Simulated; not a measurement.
# AlAs: convergence and level of theory in optics

Settings are changed, step by step, from a base run on AlAs.

Method: DFT, PBE, plane-wave PAW, default files, scalar-relativistic, independent-particle optical response without local fields.

In doubt: masses and optical values from hybrid runs of this build are listed as unsure, which bears on optical spectra.

## 1. Set-up

It takes space group F-43m (No. 216, cubic). Conventional cell: a = 5.661 Å, b = 5.661 Å, c = 5.661 Å, α = 90.00°, β = 90.00°, γ = 90.00°. Nearest to As lie 4 Al at 2.45 Å. Al has 4 As at 2.45 Å nearest. Farther neighbours are not listed.

## 2. Spectrum

With the density converged, the vertical transitions are summed over the zone.

input.yaml reads:

```yaml
crystal:
  lattice:
    - [0.0, 2.8304, 2.8304]
    - [2.8304, 0.0, 2.8304]
    - [2.8304, 2.8304, 0.0]
  atoms:
    - { symbol: As, position: [0.75, 0.75, 0.75] }
    - { symbol: Al, position: [0.0, 0.0, 0.0] }
kpoints:
  mp_grid: { grid: [7, 7, 7] }
scf:
  occupations: { method: fixed }
hamiltonian:
  xc: pbe
  pseudopotentials: { kind: paw }
output:
  optics:
    e_range: [0, 20]
    de: 0.05
    sigma: 0.1
    nscf_kmesh: { grid: [10, 10, 10] }
    bands: { spectra_wanted_up_to: 20 }
```

On the command line:

```
dft run input.yaml --threads 4 --pin off --max-ram 8192MiB --backend cpu --events-out ev --progress --plain --runs-dir out
```

Numbers of over 12 decimals in the logs are rounded to 6 here.

The program printed:

```text
[...]
Crystal: 2 atoms, lattice volume = 45.350 Å³
Basis set: ecut = 420 eV, 893 PW (Γ)
Bands: 13, of which v1, the nominal top of the filled ones, is band 9 counted from 1 (8 counted from 0)
[...]
Space group: F-43m (ITA 216), of the structure as read, at distance tolerance 3.6e-5 Å
k-points: 20 of 343 (time reversal used)
[...]
preconditioner: auto → none  [insulator: Δε(μ)=1.530 eV  Ē_g=9.902 eV  n_scr=14 (ndim 8)  ℏωp=15.6 eV  f_vac=0.006  ε∞_Penn≈3.5]
[...]
SCF 1 converged in 7 iterations: F = -5394.598939 eV  dr2 = 9.09e-12
[...]
SCF converged after 7 iterations
Free energy (F): -5394.598939 eV
[...]
Fermi energy:    6.368549 eV
[...]
(head of the table of spectra)
# eps_inf(xx yy zz) = 9.870333 9.870333 9.870333
# eps_inf_bands = all
# eps_inf_summed_bands(xx yy zz) = 9.846767 9.846767 9.846767
# eps_inf_completed(xx yy zz) = 9.870333 9.870333 9.870333
# k_sum = mesh_cells
# eps2_relative_error = 0.0017
# eps_inf_relative_error = 0.0037
# f_sum_n_eff(xx yy zz) = 8.522684 8.522684 8.522684 of n_electrons = 18.000000
# f_sum_n_eff_momentum_only(xx yy zz) = 8.157435 8.157435 8.157435
# n_bands = 31
# n_bands_set_by = photon_energy
# valid_up_to_ev = 27.128918
# evaluated_top_ev = 67.300000
# all_electron_strengths = true
# band_completion = completed
# lanczos_steps = 6
# wanted_up_to_ev = 20.000000
# change_inside_cells = 0.0001 (estimated)
```

It took 9.1 s on 4 threads of Arm Neoverse V1, shared host; peak memory 0.61 GiB; 34 s of CPU time.

Numbers from this step:

| Quantity | Value |
| --- | --- |
| electronic dielectric constant ε∞, mean over x, y and z (by symmetry where fewer were run) | 9.870 |
| absorption onset, first axis (α over 10⁴ cm⁻¹, or the direct gap if that lies higher) | 2.126 eV |
| main peak of Im epsilon, first axis | 4.248 eV |
| centre of weight of the strongest loss peak in the window | 16.23 eV |
| photocurrent from vertical transitions in a film 500 nm thick on a perfect mirror (two passes), AM1.5G, no front reflection, all carriers collected | 11.77 mA/cm² |
| least direct gap on the mesh | 2.054 eV |
| bands summed | 31 |
| spectra valid up to | 27.13 eV |
| program's estimate of the k-sum error in Im epsilon | 0.17 % |
| electrons in the f-sum | 8.523 |

The Im ε, any direction has structure finer than the step of the table below, so its rows give means over 0.5 eV, whole bins alone (the curve runs from 0 to 20 eV). Peaks (eV: height): 4.25: 43.4.

Im ε, any direction against photon energy; means over each step:

| photon energy (eV) | Im ε, any direction |
| --- | --- |
| 1.5 | 0 |
| 2.0 | 0.172 |
| 2.5 | 0.978 |
| 3.0 | 6.61 |
| 3.5 | 11.5 |
| 4.0 | 26.3 |
| 4.5 | 25.0 |
| 5.0 | 12.7 |
| 5.5 | 13.0 |
| 6.0 | 7.94 |
| 6.5 | 5.78 |
| 7.0 | 4.31 |
| 7.5 | 3.33 |
| 8.0 | 2.84 |
| 8.5 | 2.09 |
| 9.0 | 1.76 |
| 9.5 | 1.42 |
| 10.0 | 1.13 |
| 10.5 | 0.854 |
| 11.0 | 0.632 |
| 11.5 | 0.543 |
| 12.0 | 0.440 |
| 12.5 | 0.381 |
| 13.0 | 0.330 |
| 13.5 | 0.321 |
| 14.0 | 0.303 |
| 14.5 | 0.288 |
| 15.0 | 0.304 |
| 15.5 | 0.258 |
| 16.0 | 0.205 |
| 16.5 | 0.181 |
| 17.0 | 0.165 |
| 17.5 | 0.163 |
| 18.0 | 0.190 |
| 18.5 | 0.151 |
| 19.0 | 0.122 |
| 19.5 | 0.110 |

## 3. Base functional on a coarse mesh, 7×7×7

To tell the functional's effect from that of the sum over k, the base functional is repeated as a sum at the points of a coarse mesh.

input.yaml, the sections that differ from step 2:

```yaml
kpoints:
  mp_grid: { grid: [5, 5, 5] }
scf:
  occupations: { method: fixed }
  n_extra_bands: 12
output:
  optics:
    e_range: [0, 15]
    de: 0.05
    sigma: 0.2
    nscf_kmesh: { grid: [7, 7, 7] }
    kdotp_interpolation: "off"
    bands: scf
# crystal, hamiltonian: as in step 2
```

The program printed:

```text
[...]
Crystal: 2 atoms, lattice volume = 45.350 Å³
Basis set: ecut = 420 eV, 893 PW (Γ)
Bands: 21, of which v1, the nominal top of the filled ones, is band 9 counted from 1 (8 counted from 0)
[...]
k-points: 10 of 125 (time reversal used)
[...]
SCF 1 converged in 7 iterations: F = -5394.567457 eV  dr2 = 9.16e-13
[...]
SCF converged after 7 iterations
Free energy (F): -5394.567457 eV
[...]
Fermi energy:    6.381531 eV
[...]
(head of the table of spectra)
# eps_inf(xx yy zz) = 10.748339 10.748339 10.748339
# eps_inf_bands = summed_by_request
# eps_inf_summed_bands(xx yy zz) = 10.748339 10.748339 10.748339
# k_sum = mesh_points (output.optics.kdotp_interpolation: off)
# eps_inf_relative_error = 0.1249
# f_sum_n_eff(xx yy zz) = 8.102637 8.102637 8.102637 of n_electrons = 18.000000
# f_sum_n_eff_momentum_only(xx yy zz) = 8.068792 8.068792 8.068792
# n_bands = 21
# valid_up_to_ev = 17.547595
# evaluated_top_ev = 59.000000
# all_electron_strengths = true
```

Elapsed: 1.6 s, on 4 threads; peak memory 0.29 GiB; 4.3 s of CPU time.

Numbers from this step:

- electronic dielectric constant ε∞, mean over x, y and z (by symmetry where fewer were run): 10.75
- least direct gap on the mesh: 2.052 eV
- bands summed: 21
- spectra valid up to: 17.55 eV
- electrons in the f-sum: 8.103

The sum runs over mesh points 0.27 Å⁻¹ apart with no interpolation, so peaks are partly noise of the mesh and static values carry its error.

The runs together. Im ε against photon energy; read off at these points:

| photon energy (eV) | base run | base functional on a coarse mesh, 7×7×7 |
| --- | --- | --- |
| 1.0 | 0 | 0 |
| 2.0 | 0.0573 | 2.86 |
| 3.0 | 6.23 | 23.5 |
| 4.0 | 24.2 | 45.7 |
| 4.2 | 41.5 | 47.9 |
| 5.0 | 12.3 | 6.57 |
| 6.0 | 7.70 | 11.4 |
| 7.0 | 4.30 | 4.45 |
| 8.0 | 2.83 | 1.31 |
| 9.0 | 1.80 | 2.69 |
| 10.0 | 1.13 | 1.19 |
| 11.0 | 0.626 | 0.511 |
| 12.0 | 0.437 | 0.522 |
| 13.0 | 0.323 | 0.357 |
| 14.0 | 0.306 | 0.291 |
| 15.0 | 0.312 | 0.368 |
| 16.0 | 0.206 | - |
| 17.0 | 0.166 | - |
| 18.0 | 0.205 | - |
| 19.0 | 0.119 | - |
| 20.0 | 0.106 | - |

ε∞ goes from 9.87 to 10.7 and the least direct gap stays at 2.05 eV, in 17 % of the base run's time. The lines are 0.2 eV wide here and 0.1 eV there, which moves peaks by itself. This run lacks the estimate for the higher bands; the summed bands alone gave 9.85 in the other.

## 4. Hybrid HSE06

A hybrid functional mixes in exact exchange, which opens the gap towards quasiparticle values at a higher cost.

This step: DFT, HSE06, plane-wave PAW, default files, scalar-relativistic, independent-particle optical response without local fields.

input.yaml, the sections that differ from step 3:

```yaml
hamiltonian:
  xc: hse06
  pseudopotentials: { kind: paw }
output:
  optics:
    e_range: [0, 15]
    de: 0.05
    sigma: 0.2
    nscf_kmesh: { grid: [8, 8, 8] }
    bands: scf
# crystal, kpoints, scf: as in step 3
```

The program printed:

```text
[...]
Crystal: 2 atoms, lattice volume = 45.350 Å³
Basis set: ecut = 420 eV, 893 PW (Γ)
Bands: 21, of which v1, the nominal top of the filled ones, is band 9 counted from 1 (8 counted from 0)
[...]
k-points: 10 of 125 (time reversal used)
[...]
SCF 4 converged in 2 iterations: F = -5396.301194 eV  dr2 = 8.86e-12
[...]
Free energy (F): -5396.301194 eV
[...]
Fermi energy:    5.928551 eV
[...]
(head of the table of spectra)
# eps_inf(xx yy zz) = 7.908224 7.908224 7.908224
# eps_inf_bands = summed_by_request
# eps_inf_summed_bands(xx yy zz) = 7.908224 7.908224 7.908224
# k_sum = mesh_points (a hybrid's exchange is known at the k-points alone)
# f_sum_n_eff(xx yy zz) = 9.004501 9.004501 9.004501 of n_electrons = 18.000000
# f_sum_n_eff_momentum_only(xx yy zz) = 7.012336 7.012336 7.012336
# n_bands = 21
# valid_up_to_ev = 10.664045
# loss_band_truncation_warned_of = loss_summed_bands_xx loss_summed_bands_yy loss_summed_bands_zz
# evaluated_top_ev = 64.000000
# all_electron_strengths = true
```

Run time: 5.8 min. Hardware: 4 threads; peak memory 0.92 GiB.

This step gave:

| Property | Result |
| --- | --- |
| electronic dielectric constant ε∞, mean over x, y and z (by symmetry where fewer were run) | 7.908 |
| least direct gap on the mesh | 2.963 eV |
| spectra valid up to | 10.66 eV |
| electrons in the f-sum | 9.005 |

The sum runs over mesh points 0.24 Å⁻¹ apart with no interpolation, so peaks are partly noise of the mesh and static values carry its error.

The runs together. Im ε against photon energy; read off at these points:

| photon energy (eV) | yardstick | hybrid HSE06 |
| --- | --- | --- |
| 1.50 | 0.00152 | 0 |
| 2.00 | 2.86 | 0 |
| 2.50 | 0.0581 | 0.00573 |
| 3.00 | 23.5 | 1.18 |
| 3.50 | 2.62 | 0.484 |
| 4.00 | 45.7 | 10.5 |
| 4.10 | 52.7 | 5.20 |
| 4.50 | 9.25 | 8.88 |
| 5.00 | 6.57 | 37.3 |
| 5.50 | 17.6 | 6.73 |
| 6.00 | 11.4 | 11.4 |
| 6.40 | 7.47 | 17.4 |
| 6.50 | 7.74 | 16.0 |
| 7.00 | 4.45 | 7.35 |
| 7.50 | 2.95 | 6.14 |
| 8.00 | 1.31 | 4.27 |
| 8.50 | 2.05 | 2.03 |
| 9.00 | 2.69 | 2.02 |
| 9.50 | 1.21 | 4.18 |
| 10.00 | 1.19 | 1.34 |
| 10.50 | 0.75 | 1.72 |
| 11.00 | 0.511 | - |
| 11.50 | 0.429 | - |
| 12.00 | 0.522 | - |
| 12.50 | 0.417 | - |
| 13.00 | 0.357 | - |
| 13.50 | 0.244 | - |
| 14.00 | 0.291 | - |
| 14.50 | 0.238 | - |
| 15.00 | 0.368 | - |

Against “base functional on a coarse mesh, 7×7×7”: ε∞ goes from 10.7 to 7.91 and the least direct gap goes from 2.05 to 2.96 eV, at 224 times that run's time.

## 5. Functional LDA

The cell stays as it is, so only the potential changes with the functional.

This step: DFT, LDA, plane-wave PAW, default files, scalar-relativistic, independent-particle optical response without local fields.

input.yaml reads:

```yaml
crystal:
  lattice:
    - [0.0, 2.8304, 2.8304]
    - [2.8304, 0.0, 2.8304]
    - [2.8304, 2.8304, 0.0]
  atoms:
    - { symbol: As, position: [0.75, 0.75, 0.75] }
    - { symbol: Al, position: [0.0, 0.0, 0.0] }
kpoints:
  mp_grid: { grid: [7, 7, 7] }
scf:
  occupations: { method: fixed }
hamiltonian:
  xc: lda
  pseudopotentials: { kind: paw }
output:
  optics:
    e_range: [0, 20]
    de: 0.05
    sigma: 0.1
    nscf_kmesh: { grid: [10, 10, 10] }
    bands: { spectra_wanted_up_to: 20 }
```

The program printed:

```text
[...]
Crystal: 2 atoms, lattice volume = 45.350 Å³
Basis set: ecut = 420 eV, 893 PW (Γ)
Bands: 13, of which v1, the nominal top of the filled ones, is band 9 counted from 1 (8 counted from 0)
[...]
k-points: 20 of 343 (time reversal used)
[...]
SCF 1 converged in 9 iterations: F = -5287.484030 eV  dr2 = 4.15e-13
[...]
SCF converged after 9 iterations
Free energy (F): -5287.484030 eV
[...]
Fermi energy:    6.122708 eV
[...]
(head of the table of spectra)
# eps_inf(xx yy zz) = 10.325915 10.325915 10.325915
# eps_inf_bands = all
# eps_inf_summed_bands(xx yy zz) = 10.302110 10.302110 10.302110
# eps_inf_completed(xx yy zz) = 10.325915 10.325915 10.325915
# k_sum = mesh_cells
# eps2_relative_error = 0.0018
# eps_inf_relative_error = 0.0037
# f_sum_n_eff(xx yy zz) = 8.502254 8.502254 8.502254 of n_electrons = 18.000000
# f_sum_n_eff_momentum_only(xx yy zz) = 8.166208 8.166208 8.166208
# n_bands = 31
# n_bands_set_by = photon_energy
# valid_up_to_ev = 27.234354
# evaluated_top_ev = 67.300000
# all_electron_strengths = true
# band_completion = completed
# lanczos_steps = 6
# wanted_up_to_ev = 20.000000
# change_inside_cells = 0.0001 (estimated)
```

The job ended after 9.5 s (4 threads; peak memory 0.61 GiB; 36 s of CPU time).

This step gave:

| Property | Result |
| --- | --- |
| electronic dielectric constant ε∞, mean over x, y and z (by symmetry where fewer were run) | 10.33 |
| absorption onset, first axis (α over 10⁴ cm⁻¹, or the direct gap if that lies higher) | 1.925 eV |
| main peak of Im epsilon, first axis | 4.158 eV |
| centre of weight of the strongest loss peak in the window | 16.15 eV |
| photocurrent from vertical transitions in a film 500 nm thick on a perfect mirror (two passes), AM1.5G, no front reflection, all carriers collected | 16.08 mA/cm² |
| least direct gap on the mesh | 1.848 eV |
| bands summed | 31 |
| spectra valid up to | 27.23 eV |
| program's estimate of the k-sum error in Im epsilon | 0.18 % |
| electrons in the f-sum | 8.502 |

The Im ε has structure finer than the step of the table below, so its rows give means over 0.5 eV, whole bins alone (the curve runs from 0 to 20 eV). Peaks (eV: height): base run 4.25: 43.4; functional LDA 4.15: 43.9.

The runs together. Im ε against photon energy; means over each step:

| photon energy (eV) | base run | functional LDA |
| --- | --- | --- |
| 1.5 | 0 | 0.00144 |
| 2.0 | 0.172 | 0.512 |
| 2.5 | 0.978 | 1.38 |
| 3.0 | 6.61 | 9.61 |
| 3.5 | 11.5 | 12.2 |
| 4.0 | 26.3 | 31.2 |
| 4.5 | 25.0 | 20.5 |
| 5.0 | 12.7 | 12.4 |
| 5.5 | 13.0 | 12.5 |
| 6.0 | 7.94 | 7.61 |
| 6.5 | 5.78 | 5.51 |
| 7.0 | 4.31 | 4.16 |
| 7.5 | 3.33 | 3.21 |
| 8.0 | 2.84 | 2.72 |
| 8.5 | 2.09 | 1.99 |
| 9.0 | 1.76 | 1.70 |
| 9.5 | 1.42 | 1.37 |
| 10.0 | 1.13 | 1.09 |
| 10.5 | 0.854 | 0.808 |
| 11.0 | 0.632 | 0.609 |
| 11.5 | 0.543 | 0.525 |
| 12.0 | 0.440 | 0.423 |
| 12.5 | 0.381 | 0.368 |
| 13.0 | 0.330 | 0.320 |
| 13.5 | 0.321 | 0.316 |
| 14.0 | 0.303 | 0.301 |
| 14.5 | 0.288 | 0.289 |
| 15.0 | 0.304 | 0.294 |
| 15.5 | 0.258 | 0.247 |
| 16.0 | 0.205 | 0.196 |
| 16.5 | 0.181 | 0.180 |
| 17.0 | 0.165 | 0.164 |
| 17.5 | 0.163 | 0.162 |
| 18.0 | 0.190 | 0.193 |
| 18.5 | 0.151 | 0.149 |
| 19.0 | 0.122 | 0.123 |
| 19.5 | 0.110 | 0.112 |

ε∞ goes from 9.87 to 10.3, the least direct gap goes from 2.05 to 1.85 eV, the onset goes from 2.13 to 1.92 eV and the main peak goes from 4.25 to 4.16 eV, at about the same cost.

## 6. Functional PBEsol

Another local or semilocal functional on the same cell shows how much of the result is the choice of functional.

This step: DFT, PBEsol, plane-wave PAW, default files, scalar-relativistic, independent-particle optical response without local fields.

input.yaml, as its differences from that of step 5:

```diff
@@ -13,3 +13,3 @@
 hamiltonian:
-  xc: lda
+  xc: pbesol
   pseudopotentials: { kind: paw }
```

The program printed:

```text
[...]
Crystal: 2 atoms, lattice volume = 45.350 Å³
Basis set: ecut = 420 eV, 893 PW (Γ)
Bands: 13, of which v1, the nominal top of the filled ones, is band 9 counted from 1 (8 counted from 0)
[...]
k-points: 20 of 343 (time reversal used)
[...]
SCF 1 converged in 9 iterations: F = -5338.438666 eV  dr2 = 1.73e-13
[...]
SCF converged after 9 iterations
Free energy (F): -5338.438666 eV
[...]
Fermi energy:    6.274565 eV
[...]
(head of the table of spectra)
# eps_inf(xx yy zz) = 10.174691 10.174691 10.174691
# eps_inf_bands = all
# eps_inf_summed_bands(xx yy zz) = 10.151038 10.151038 10.151038
# eps_inf_completed(xx yy zz) = 10.174691 10.174691 10.174691
# k_sum = mesh_cells
# eps2_relative_error = 0.0017
# eps_inf_relative_error = 0.0037
# f_sum_n_eff(xx yy zz) = 8.516293 8.516293 8.516293 of n_electrons = 18.000000
# f_sum_n_eff_momentum_only(xx yy zz) = 8.162219 8.162219 8.162219
# n_bands = 31
# n_bands_set_by = photon_energy
# valid_up_to_ev = 27.136310
# evaluated_top_ev = 67.200000
# all_electron_strengths = true
# band_completion = completed
# lanczos_steps = 6
# wanted_up_to_ev = 20.000000
# change_inside_cells = 0.0001 (estimated)
```

Wall time 9.3 s (4 threads); peak memory 0.61 GiB; 35 s of CPU time.

This step gave:

```
electronic dielectric constant ε∞, mean over x, y and z (by symmetry where fewer were run)                                                          : 10.17
absorption onset, first axis (α over 10⁴ cm⁻¹, or the direct gap if that lies higher)                                                               : 2.037 eV
main peak of Im epsilon, first axis                                                                                                                 : 4.182 eV
centre of weight of the strongest loss peak in the window                                                                                           : 16.18 eV
photocurrent from vertical transitions in a film 500 nm thick on a perfect mirror (two passes), AM1.5G, no front reflection, all carriers collected : 13.54 mA/cm²
least direct gap on the mesh                                                                                                                        : 1.962 eV
spectra valid up to                                                                                                                                 : 27.14 eV
program's estimate of the k-sum error in Im epsilon                                                                                                 : 0.17 %
electrons in the f-sum                                                                                                                              : 8.516
```

The Im ε has structure finer than the step of the table below, so its rows give means over 1 eV, whole bins alone (the curve runs from 0 to 20 eV). Peaks (eV: height): base run 4.2: 43.4; functional PBEsol 4.2: 43.6.

The runs together. Table of Im ε by photon energy; means over each step:

| photon energy (eV) | base run | functional PBEsol |
| --- | --- | --- |
| 1 | 0 | 0 |
| 2 | 0.284 | 0.386 |
| 3 | 6.40 | 7.20 |
| 4 | 24.2 | 25.3 |
| 5 | 14.3 | 14.0 |
| 6 | 8.50 | 8.11 |
| 7 | 4.34 | 4.23 |
| 8 | 2.78 | 2.70 |
| 9 | 1.73 | 1.68 |
| 10 | 1.13 | 1.09 |
| 11 | 0.653 | 0.629 |
| 12 | 0.449 | 0.438 |
| 13 | 0.340 | 0.331 |
| 14 | 0.302 | 0.294 |
| 15 | 0.293 | 0.285 |
| 16 | 0.208 | 0.201 |
| 17 | 0.166 | 0.163 |
| 18 | 0.177 | 0.176 |
| 19 | 0.124 | 0.123 |

ε∞ goes from 9.87 to 10.2, the least direct gap goes from 2.05 to 1.96 eV, the onset goes from 2.13 to 2.04 eV and the main peak goes from 4.25 to 4.18 eV, at about the same cost.

[end of part 1 of 2]

[Logs are printed without paths, hosts, clocks, repeated set-up lines and the standing remarks that a program may print on its own settings, such as how far it seeks lower states.]

[Hosts, paths, dates, database ids (printed as entryN), source tags and the programs' standing remarks are cut or masked in the printed files.]
